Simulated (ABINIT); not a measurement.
# A GW run on Cs2SnI6 (Fm-3m) in ABINIT, with inputs changed, part 2 of 2

What do changed inputs do to GW on Cs2SnI6 (Fm-3m)?

ABINIT 10.8.3; PBE and many-body steps on it, plane waves. Known limits of the many-body steps: not at the basis limit; exchange with frozen shells missing; no spin-orbit coupling; coarse k mesh.

So far. Step 3 (Base): The gap on the mesh goes from 0.14 eV to 1.09 eV, a correction of +0.95 eV. Step 5 (Broadening of the poles): Against G0W0 in ABINIT (2×2×2 mesh, 279 bands, screening to 108.8 eV, Godby-Needs plasmon pole), the gap moves by +0.000 eV.

### Step 6. Scissors in G

Level of this step: G0W0 on PBE, plane waves, norm-conserving pseudopotentials (ABINIT).

The input, run.abi:

```
acell 3*1.0 Angstrom
rprim 
  -0.000000000000 5.813800000000 5.813800000000
  5.813800000000 -0.000000000000 5.813800000000
  5.813800000000 5.813800000000 -0.000000000000
ntypat 3
znucl 55 50 53
natom 9
typat 1 1 2 3 3 3 3 3 3
xred 
  0.250000000000 0.250000000000 0.250000000000
  0.750000000000 0.750000000000 0.750000000000
  0.000000000000 0.000000000000 0.000000000000
  0.754640000000 0.245360000000 0.245360000000
  0.245360000000 0.754640000000 0.245360000000
  0.245360000000 0.754640000000 0.754640000000
  0.754640000000 0.245360000000 0.754640000000
  0.245360000000 0.245360000000 0.754640000000
  0.754640000000 0.754640000000 0.245360000000
pp_dirpath "pseudos"
pseudos "Cs.upf, Sn.upf, I.upf"
ecut 32
ngkpt 2 2 2
nshiftk 1
shiftk 0 0 0
kptopt 1
chksymbreak 0
istwfk *1
occopt 1
irdwfk 1
optdriver 4
nband 279
gwcalctyp 0
ecutsigx 32
symsigma 1
nkptgw 1
kptgw 
  0.0000000000 0.0000000000 0.0000000000
bdgw 
  35 41
ecuteps 4
irdscr 1
ppmodel 1
mbpt_sciss 0.5 eV
indata_prefix "in"
outdata_prefix "out"
tmpdata_prefix "tmp"
```

On the command line:

```bash
$ OMP_NUM_THREADS=1 mpirun -n 16 abinit run.abi > log
```

Output:

```text
.Version 10.8.3 of ABINIT. v10.8.2 released Aug 2026.

 Symmetries : space group Fm -3 m (#225); Bravais cF (face-center cubic)
[... echo of the input left out ...]
== DATASET  1 ==================================================================
-   mpi_nproc: 16, omp_nthreads: 1 (-1 if OMP is not activated)

--- !DatasetInfo
iteration_state: {dtset: 1, }
dimensions: {natom: 9, nkpt: 3, mband: 279, nsppol: 1, nspinor: 1, nspden: 1, mpw: 22995, }
cutoff_energies: {ecut:  32.0, pawecutdg:  -1.0, }
electrons: {nelect:   7.40000000E+01, charge:   0.00000000E+00, occopt:   1.00000000E+00, tsmear:   1.00000000E-02, }

 SIGMA: Calculation of the GW corrections

 Based on a program developped by R.W. Godby, V. Olevano, G. Onida, and L. Reining.
 Incorporated in ABINIT by V. Olevano, G.-M. Rignanese, and M. Torrent.
.Using double precision arithmetic ; gwpc =  8

[... cell and pseudopotentials left out ...]
--------------------------------------------------------------------------------

 ==== K-mesh for the wavefunctions ====
 Number of points in the irreducible wedge :     3
[... list of points left out ...]
 Together with 48 symmetry operations and time-reversal symmetry
 yields     8 points in the full Brillouin Zone.

 ==== Q-mesh for screening function ====
 Number of points in the irreducible wedge :     3
[... list of points left out ...]
 Together with 48 symmetry operations and time-reversal symmetry
 yields     8 points in the full Brillouin Zone.

 vcoul_init : cutoff-mode = AUXILIARY_FUNCTION
 q-points for optical limit:   1
     1)      0.000010    0.000020    0.000030
 setmesh: FFT mesh size selected  =    80x   80x   80
          total number of points  =       512000

 Number of electrons calculated from density =   74.0000; Expected =   74.0000
[...]
number of frequencies for dSigma/dE                 9
 frequency step for dSigma/dE [eV]                0.25
 number of omega for Sigma on real axis              0
 max omega for Sigma on real axis  [eV]           0.00
 zcut for avoiding poles [eV]                     0.10
 scissor energy [eV]                              0.50

 EPSILON^-1 parameters (SCR file):
 dimension of the eps^-1 matrix on file            965
 dimension of the eps^-1 matrix used               965
 number of plane-waves for wavefunctions         22995
 number of bands                                   279
 number of q-points in IBZ                           3
 number of frequencies                               2
 number of real frequencies                          1
 number of imag frequencies                          1

 matrix elements of self-energy operator (all in [eV])

 Perturbative Calculation

--- !SelfEnergy_ee
iteration_state: {dtset: 1, }
kpoint     : [   0.000,    0.000,    0.000, ]
spin       : 1
KS_gap     :    0.138
QP_gap     :    1.145
Delta_QP_KS:    1.008
data: !SigmaeeData |
     Band     E0 <VxcDFT>   SigX SigC(E0)      Z dSigC/dE  Sig(E)    E-E0       E
       35   1.486 -11.502 -14.064   2.199   0.784  -0.276 -11.787  -0.284   1.202
       36   1.486 -11.502 -14.064   2.199   0.784  -0.276 -11.787  -0.284   1.202
       37   1.486 -11.502 -14.064   2.199   0.784  -0.276 -11.787  -0.284   1.202
       38   1.623 -10.601  -7.861  -1.959   0.792  -0.262  -9.878   0.724   2.347
       39   5.522  -9.630  -5.860  -3.037   0.800  -0.250  -8.944   0.687   6.208
       40   5.522  -9.630  -5.860  -3.037   0.800  -0.250  -8.944   0.687   6.208
       41   5.522  -9.630  -5.860  -3.037   0.800  -0.250  -8.944   0.687   6.208

== END DATASET(S) ==============================================================
================================================================================

 -outvars: echo values of variables after computation  --------
           etotal      0.0000000000E+00
            nband         279
             nkpt           3
          spgroup         225
 [... the other variables as echoed above ...]

 Calculation completed.
```

The job ended after 29 s (16 MPI ranks of Arm Neoverse V1, shared host; peak memory 9.8 GiB; 7.5 min of CPU time).

This step gave:

```
G0W0 gap on the points computed              : 1.145 eV
starting gap on the mesh                     : 0.1377 eV
k of the valence top                         : 0, 0, 0
k of the conduction bottom                   : 0, 0, 0
Z at the valence top                         : 0.784
Z at the conduction bottom                   : 0.792
least direct G0W0 gap on the computed points : 1.145 eV
```

### Step 7. Smaller part of the screening matrix

Edit run.abi of step 6 so:

```diff
@@ -40,6 +40,5 @@
   35 41
-ecuteps 4
+ecuteps 2
 irdscr 1
 ppmodel 1
-mbpt_sciss 0.5 eV
 indata_prefix "in"
```

Output:

```text
.Version 10.8.3 of ABINIT. v10.8.2 released Aug 2026.

 Symmetries : space group Fm -3 m (#225); Bravais cF (face-center cubic)
[... echo of the input left out ...]
== DATASET  1 ==================================================================
-   mpi_nproc: 16, omp_nthreads: 1 (-1 if OMP is not activated)

--- !DatasetInfo
iteration_state: {dtset: 1, }
dimensions: {natom: 9, nkpt: 3, mband: 279, nsppol: 1, nspinor: 1, nspden: 1, mpw: 22995, }
cutoff_energies: {ecut:  32.0, pawecutdg:  -1.0, }
electrons: {nelect:   7.40000000E+01, charge:   0.00000000E+00, occopt:   1.00000000E+00, tsmear:   1.00000000E-02, }

 SIGMA: Calculation of the GW corrections

 Based on a program developped by R.W. Godby, V. Olevano, G. Onida, and L. Reining.
 Incorporated in ABINIT by V. Olevano, G.-M. Rignanese, and M. Torrent.
.Using double precision arithmetic ; gwpc =  8

[... cell and pseudopotentials left out ...]
--------------------------------------------------------------------------------

 ==== K-mesh for the wavefunctions ====
 Number of points in the irreducible wedge :     3
[... list of points left out ...]
 Together with 48 symmetry operations and time-reversal symmetry
 yields     8 points in the full Brillouin Zone.

 ==== Q-mesh for screening function ====
 Number of points in the irreducible wedge :     3
[... list of points left out ...]
 Together with 48 symmetry operations and time-reversal symmetry
 yields     8 points in the full Brillouin Zone.

 vcoul_init : cutoff-mode = AUXILIARY_FUNCTION
 q-points for optical limit:   1
     1)      0.000010    0.000020    0.000030
 setmesh: FFT mesh size selected  =    80x   80x   80
          total number of points  =       512000

 Number of electrons calculated from density =   74.0000; Expected =   74.0000
[...]
number of q-points in BZ                            8
 number of frequencies for dSigma/dE                 9
 frequency step for dSigma/dE [eV]                0.25
 number of omega for Sigma on real axis              0
 max omega for Sigma on real axis  [eV]           0.00
 zcut for avoiding poles [eV]                     0.10

 EPSILON^-1 parameters (SCR file):
 dimension of the eps^-1 matrix on file            965
 dimension of the eps^-1 matrix used               339
 number of plane-waves for wavefunctions         22995
 number of bands                                   279
 number of q-points in IBZ                           3
 number of frequencies                               2
 number of real frequencies                          1
 number of imag frequencies                          1

 matrix elements of self-energy operator (all in [eV])

 Perturbative Calculation

--- !SelfEnergy_ee
iteration_state: {dtset: 1, }
kpoint     : [   0.000,    0.000,    0.000, ]
spin       : 1
KS_gap     :    0.138
QP_gap     :    1.039
Delta_QP_KS:    0.901
data: !SigmaeeData |
     Band     E0 <VxcDFT>   SigX SigC(E0)      Z dSigC/dE  Sig(E)    E-E0       E
       35   1.486 -11.502 -14.064   2.243   0.787  -0.270 -11.753  -0.251   1.235
       36   1.486 -11.502 -14.064   2.243   0.787  -0.270 -11.753  -0.251   1.235
       37   1.486 -11.502 -14.064   2.243   0.787  -0.270 -11.753  -0.251   1.235
       38   1.623 -10.601  -7.861  -1.921   0.793  -0.261  -9.951   0.650   2.274
       39   5.522  -9.630  -5.860  -3.029   0.801  -0.248  -9.037   0.593   6.115
       40   5.522  -9.630  -5.860  -3.029   0.801  -0.248  -9.037   0.593   6.115
       41   5.522  -9.630  -5.860  -3.029   0.801  -0.248  -9.037   0.593   6.115

== END DATASET(S) ==============================================================
================================================================================

 -outvars: echo values of variables after computation  --------
           etotal      0.0000000000E+00
            nband         279
             nkpt           3
          spgroup         225
 [... the other variables as echoed above ...]

 Calculation completed.
```

It took 12 s on 16 MPI ranks; peak memory 6.7 GiB; 3 min of CPU time.

Numbers from this step:

- G0W0 gap on the points computed: 1.039 eV
- starting gap on the mesh: 0.1377 eV
- k of the valence top: 0, 0, 0
- k of the conduction bottom: 0, 0, 0
- Z at the valence top: 0.787
- Z at the conduction bottom: 0.793
- least direct G0W0 gap on the computed points: 1.039 eV

### Step 8. Point off the mesh

Edit run.abi of step 7 so:

```diff
@@ -37,6 +37,6 @@
 kptgw 
-  0.0000000000 0.0000000000 0.0000000000
+  0.137 0.291 0
 bdgw 
-  35 41
-ecuteps 2
+  37 38
+ecuteps 4
 irdscr 1
```

Output:

```text
.Version 10.8.3 of ABINIT. v10.8.2 released Aug 2026.

 Symmetries : space group Fm -3 m (#225); Bravais cF (face-center cubic)
================================================================================
 Values of the parameters that define the memory need of the present run
     intxc =       0    ionmov =       0      iscf =       7    lmnmax =       8
     lnmax =       8     mgfft =      80  mpssoang =       4    mqgrid =    3231
     natom =       9  nloc_mem =       1    nspden =       1   nspinor =       1
    nsppol =       1      nsym =      48    n1xccc =    2501    ntypat =       3
    occopt =       1   xclevel =       2
-    mband =         279        mffmem =           1         mkmem =           1
       mpw =       22995          nfft =      512000          nkpt =           3
================================================================================
  Rough estimation (10% accuracy) of disk space for files :
================================================================================

--------------------------------------------------------------------------------
------------- Echo of variables that govern the present computation ------------
--------------------------------------------------------------------------------
 -outvars: echo values of preprocessed input variables --------
            acell      1.8897261259E+00  1.8897261259E+00  1.8897261259E+00 Bohr

             bdgw          37      38
      chksymbreak           0
             ecut      3.20000000E+01 Hartree
          ecuteps      4.00000000E+00 Hartree
         ecutsigx      3.20000000E+01 Hartree
          ecutwfn      3.20000000E+01 Hartree
-          fftalg         312
           irdscr           1
           irdwfk           1

              ixc     -101130
[...]
nproj     2     2     2     2
  pspatm : epsatm=   22.81663564
         --- l  ekb(1:nproj) -->
[...]
pspatm: atomic psp has been read  and splines computed

- Sn Generated using ONCVPSP code by D. R. Hamann
- 50.00000  14.00000  171031                  znucl, zion, pspdat
12 -101130 2 -1 1628                          pspcod,pspxc,lmax,lloc,mmax
     nproj     2     2     2     0
  pspatm : epsatm=   32.65096381
         --- l  ekb(1:nproj) -->
[...]
pspatm: atomic psp has been read  and splines computed

- I Generated using ONCVPSP code by D. R. Hamann
- 53.00000   7.00000  171031                  znucl, zion, pspdat
12 -101130 2 -1 1196                          pspcod,pspxc,lmax,lloc,mmax
     nproj     2     2     2     0
  pspatm : epsatm=   19.17056757
         --- l  ekb(1:nproj) -->
[...]
1    4.011347    0.742302
             2    4.134838    0.711910
 pspatm: atomic psp has been read  and splines computed

   1.43047654E+04                                ecore*ucvol(ha*bohr**3)
--------------------------------------------------------------------------------

 ==== K-mesh for the wavefunctions ====
 Number of points in the irreducible wedge :     3
 Reduced coordinates and weights :

     1)     0.00000000E+00  0.00000000E+00  0.00000000E+00       0.12500
     2)     5.00000000E-01  0.00000000E+00  0.00000000E+00       0.50000
     3)     5.00000000E-01  5.00000000E-01  0.00000000E+00       0.37500

 Together with 48 symmetry operations and time-reversal symmetry
 yields     8 points in the full Brillouin Zone.

--- !ERROR
message: |
    k-point [ 1.3700E-01,  2.9100E-01,  0.0000E+00]  not in the list of k points treated in the preparatory SCF run.
     Change kptgw, or shiftk of previous run.

--- !ERROR
message: |
    k-point [ 1.3700E-01,  2.9100E-01,  0.0000E+00]  not in the list of k points treated in the preparatory SCF run.
     Change kptgw, or shiftk of previous run.

--- from the log ---
k-point [ 1.3700E-01,  2.9100E-01,  0.0000E+00]  not in the list of k points treated in the preparatory SCF run.
     Change kptgw, or shiftk of previous run.
```

Wall time 3.8 s (16 MPI ranks); peak memory 0.71 GiB.

The run stopped with an error after 3.8 s.

The program's words: k-point [ 1.3700E-01,  2.9100E-01,  0.0000E+00]  not in the list of k points treated in the preparatory SCF run. Change kptgw, or shiftk of previous run.

The fault put into this input: point off the mesh.

### Step 9. Contour deformation on a plasmon-pole file

Edit run.abi of step 8 so:

```diff
@@ -32,3 +32,3 @@
 nband 279
-gwcalctyp 0
+gwcalctyp 2
 ecutsigx 32
@@ -37,8 +37,7 @@
 kptgw 
-  0.137 0.291 0
+  0.0000000000 0.0000000000 0.0000000000
 bdgw 
-  37 38
+  35 41
 ecuteps 4
 irdscr 1
-ppmodel 1
 indata_prefix "in"
```

Output:

```text
.Version 10.8.3 of ABINIT. v10.8.2 released Aug 2026.

 Symmetries : space group Fm -3 m (#225); Bravais cF (face-center cubic)
================================================================================
 Values of the parameters that define the memory need of the present run
     intxc =       0    ionmov =       0      iscf =       7    lmnmax =       8
     lnmax =       8     mgfft =      80  mpssoang =       4    mqgrid =    3231
     natom =       9  nloc_mem =       1    nspden =       1   nspinor =       1
    nsppol =       1      nsym =      48    n1xccc =    2501    ntypat =       3
    occopt =       1   xclevel =       2
-    mband =         279        mffmem =           1         mkmem =           1
       mpw =       22995          nfft =      512000          nkpt =           3
================================================================================
  Rough estimation (10% accuracy) of disk space for files :
================================================================================

--------------------------------------------------------------------------------
------------- Echo of variables that govern the present computation ------------
--------------------------------------------------------------------------------
 -outvars: echo values of preprocessed input variables --------
            acell      1.8897261259E+00  1.8897261259E+00  1.8897261259E+00 Bohr

             bdgw          35      41
      chksymbreak           0
             ecut      3.20000000E+01 Hartree
          ecuteps      4.00000000E+00 Hartree
         ecutsigx      3.20000000E+01 Hartree
          ecutwfn      3.20000000E+01 Hartree
-          fftalg         312
        gwcalctyp           2
           irdscr           1
           irdwfk           1

[...]
setmesh: FFT mesh size selected  =    80x   80x   80
          total number of points  =       512000

 Number of electrons calculated from density =   74.0000; Expected =   74.0000
 average of density, n =  0.027901
 r_s =    2.0453
 omega_plasma =   16.1127 [eV]

 === KS Band Gaps ===
  >>>> For spin  1
   Minimum direct gap =   0.1376 [eV], located at k-point      :   0.0000  0.0000  0.0000
   Fundamental gap    =   0.1376 [eV], Top of valence bands at :   0.0000  0.0000  0.0000
                                       Bottom of conduction at :   0.0000  0.0000  0.0000
 SIGMA fundamental parameters:
 CONTOUR DEFORMATION
 number of plane-waves for SigmaX                22995
 number of plane-waves for SigmaC and W            965
 number of plane-waves for wavefunctions         22995
 number of bands                                   279
 number of independent spin polarizations            1
 number of spinorial components                      1
 number of k-points in IBZ                           3
 number of q-points in IBZ                           3
 number of symmetry operations                      48
 number of k-points in BZ                            8
 number of q-points in BZ                            8
 number of frequencies for dSigma/dE                 9
 frequency step for dSigma/dE [eV]                0.25
 number of omega for Sigma on real axis              0
 max omega for Sigma on real axis  [eV]           0.00
 zcut for avoiding poles [eV]                     0.10

 EPSILON^-1 parameters (SCR file):
 dimension of the eps^-1 matrix on file            965
 dimension of the eps^-1 matrix used               965
 number of plane-waves for wavefunctions         22995
 number of bands                                   279
 number of q-points in IBZ                           3
 number of frequencies                               2
 number of real frequencies                          1
 number of imag frequencies                          1

 matrix elements of self-energy operator (all in [eV])

 Perturbative Calculation

--- !ERROR
message: |
    Fatal error

--- !ERROR
message: |
    Fatal error

--- from the log ---
Fatal error
```

Wall time 9 s (16 MPI ranks); peak memory 6.8 GiB.

The run stopped with an error after 9 s.

The fault put into this input: contour deformation on a plasmon-pole file.

### Step 10. Side by side

Times are wall times on 16 MPI ranks of Arm Neoverse V1, shared host, good to a factor of about two. A run's time includes the screening step that it read.

```csv
run,mesh,bands,screening cutoff (eV),DFT gap (eV),gap on the mesh (eV),direct (eV),ε∞ used,time
base,2×2×2,279,108.8,0.138,1.091,1.091,12.49,3.1 min
exchange cutoff,2×2×2,279,108.8,0.138,1.175,1.175,12.49,3.1 min
broadening of the poles,2×2×2,279,108.8,0.138,1.091,1.091,12.49,3.1 min
scissors in G,2×2×2,279,108.8,0.138,1.145,1.145,12.49,3.1 min
smaller part of the screening matrix,2×2×2,279,54.4,0.138,1.039,1.039,12.49,2.8 min
```

### Step 11. What came out

```
base                                 : 1.091 eV
exchange cutoff                      : 1.175 eV
broadening of the poles              : 1.091 eV
scissors in G                        : 1.145 eV
smaller part of the screening matrix : 1.039 eV
known limits                         : not at the basis limit; exchange with frozen shells missing; no spin-orbit coupling; coarse k mesh
```

In words: Exchange cutoff: +0.084 eV against base (keys changed: ecutsigx). Broadening of the poles: no change against base (keys changed: zcut). Scissors in G: +0.054 eV against base (keys changed: mbpt_sciss). Smaller part of the screening matrix: −0.052 eV against base (keys changed: ecuteps). Bands and cutoff are finite, so the gap is not at the basis limit. The miss can reach some tenths of an eV and take either sign; the mesh is an error of its own. In the G0W0 runs levels were corrected at 1 k point alone, so a gap called «on the mesh» is the least over those, and an edge elsewhere would be missed. The 2×2×2 mesh is coarse for this cell, which bears on the long-range parts of exchange and screening. The norm-conserving file of at least one element keeps a d shell over frozen s and p shells of the same row. Exchange with those shells is missing from the self-energy, an error of 0.3 to 0.9 eV in cases checked, whose sign depends on which edge lies on those atoms. The many-body steps are scalar-relativistic: spin-orbit coupling is not in them.

[Paths, hosts, dates, memory and timing lines, banners, echoed tables and standing remarks are left out of the program output.]

[Logs are printed without paths, hosts, clocks, repeated set-up lines and the standing remarks that a program may print on its own settings, such as how far it seeks lower states.]

[Runs of the session that timed out or met a known fault of the program may be left out.]

[Hosts, paths, dates, database ids (printed as entryN), source tags and the programs' standing remarks are cut or masked in the printed files.]

[G0W0 gaps are taken among the corrected bands and points alone; a level outside them can change the order at an edge.]

[Where the unnamed code stands beside ABINIT at settings called matched, ABINIT's density can come from a denser mesh and the files from another edition; pairs whose starting gaps differed by over 0.03 eV were left out, so agreement reads better than it is.]
